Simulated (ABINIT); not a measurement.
Records of electronic-structure calculations.

### SrIr2 (Fd-3m): zone-centre phonons

It takes space group Fd-3m (No. 227, cubic). The conventional cell has a = 7.580 Å, b = 7.580 Å, c = 7.580 Å, α = 90.00°, β = 90.00°, γ = 90.00°. Nearest to Sr lie 12 Ir at 3.14 Å and 4 Sr at 3.28 Å. Nearest to Ir lie 6 Ir at 2.68 Å and 6 Sr at 3.14 Å. Farther neighbours are not listed.

```
method                                                                 : DFT LDA, scalar-relativistic, plane waves, PseudoDojo norm-conserving pseudopotentials
program                                                                : ABINIT 10.8.3
settings of one run                                                    : cutoff 30 Ha, 6×6×6 k-mesh, nonlocal form spherical harmonics, Gaussian occupations, smearing width 0.01 Ha, q point (0, 0, 0), tolvrs 1.00e-10
notes                                                                  : The database entry behind the starting cell differs from later determinations by our own check (an axis about 1.2 % short against later determinations). These are harmonic frequencies at zero temperature: anharmonic shifts and linewidths and thermal expansion are left out. Spin-orbit coupling is left out, which can matter for the heavy elements here. In a metal the frequencies hang on the k mesh and the smearing, most of all near Kohn anomalies.
space group after relaxation                                           : Fd-3m
volume per atom                                                        : 18.1 Å³
highest optical zone-centre mode (no LO-TO term)                       : 204.5 cm⁻¹
lowest optical zone-centre mode                                        : 49.4 cm⁻¹
imaginary optical modes at the zone centre (no q mesh in this session) : none
```

At the LDA level the optical modes of SrIr2 (Fd-3m) at the zone centre run from 49 to 205 cm⁻¹. The base run prints -0.35 GPa, mostly the error of a finite basis; the relaxation, with a smoothed and higher cutoff, had brought the cell to rest.

Measured cost of this study's runs, whether or not they are used above (ABINIT, LDA, SrIr2, 6 atoms), on shared hosts:

| run | k-mesh | cutoff | hardware | wall time |
| --- | --- | --- | --- | --- |
| single point | 4×4×4 | 30 Ha | 8 MPI ranks of Arm Neoverse N1 | 37 s |
| relax cell and atoms | 6×6×6 | 38 Ha | 16 MPI ranks of Arm Neoverse N1 | 5.3 min |
| single point | 6×6×6 | 30 Ha | 16 MPI ranks of Arm Neoverse N1 | 41 s |
| zone-centre linear response | 6×6×6 | 30 Ha | 16 MPI ranks of Arm Neoverse N1 | 7.5 min |
| zone-centre analysis | 6×6×6 | 30 Ha | 1 thread of Arm Neoverse N1 | 0.56 s |

Each time is that of one step. Some steps read the files of earlier runs, which need not all be listed here.

[Host names and launcher messages were left out of these logs when they were recorded.]

[Logs are printed without paths, hosts, clocks, repeated set-up lines and the standing remarks that a program may print on its own settings, such as how far it seeks lower states.]

[Hosts, paths, dates, database ids (printed as entryN), source tags and the programs' standing remarks are cut or masked in the printed files.]
